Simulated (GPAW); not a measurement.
Two runs on SnTe (Fm-3m).

The database entry behind the starting cell differs from later determinations by our own check (about 0.3 % short), so it need not match the best structure at ambient conditions.

```cif
data_structure
_symmetry_space_group_name_H-M 'P 1'
_symmetry_Int_Tables_number 1
_cell_length_a 4.4560
_cell_length_b 4.4560
_cell_length_c 4.4560
_cell_angle_alpha 60.000
_cell_angle_beta 60.000
_cell_angle_gamma 60.000
_cell_volume 62.56
loop_
_atom_site_label
_atom_site_type_symbol
_atom_site_fract_x
_atom_site_fract_y
_atom_site_fract_z
_atom_site_occupancy
Sn1 Sn 0.00000 0.00000 0.00000 1
Te2 Te 0.50000 0.50000 0.50000 1
```

The cell and positions come from the Crystallography Open Database and are kept as given unless a step says otherwise. Spin-orbit coupling is left out unless a run names it.

The first (GPAW, G0W0 on PBE, PAW, 4×4×4 mesh, 343 bands, screening to 180 eV, Godby-Needs plasmon pole) moved the gap on the mesh from 0.11 eV to 0.19 eV.

**Question.** What gap does the second give (GPAW, one-shot HSE06 on PBE, PAW, 4×4×4 mesh, static)?

0.04 eV, that is −0.16 eV from the first. A hybrid holds a fixed share of exchange, and no screening is computed.

The 4×4×4 mesh is coarse for this cell, which bears on the long-range parts of exchange and screening.

Measured cost of this study's runs, whether or not they are used above (GPAW, SnTe, 2 atoms, cutoff 450 eV), all on 4 MPI ranks of Arm Neoverse V1, shared host:

| run | level | k-mesh | bands | screening cutoff | frequencies | wall time |
| --- | --- | --- | --- | --- | --- | --- |
| SCF | PBE | 6×6×6 | – | – | – | 6.1 s |
| states at fixed density | PBE | 4×4×4 | 748 | – | – | 15 s |
| G0W0 | PBE | 4×4×4 | 343 | 180 eV | plasmon pole | 3.8 min |
| hybrid levels | HSE06 on PBE | 4×4×4 | – | – | – | 4.8 s |

Each time is that of one step. Some steps read the files of earlier runs, which need not all be listed here.

[Paths, hosts, dates, memory and timing lines, banners, echoed tables and standing remarks are left out of the program output.]

[Logs are printed without paths, hosts, clocks, repeated set-up lines and the standing remarks that a program may print on its own settings, such as how far it seeks lower states.]

[Runs of the session that timed out or met a known fault of the program may be left out.]

[Hosts, paths, dates, database ids (printed as entryN), source tags and the programs' standing remarks are cut or masked in the printed files.]
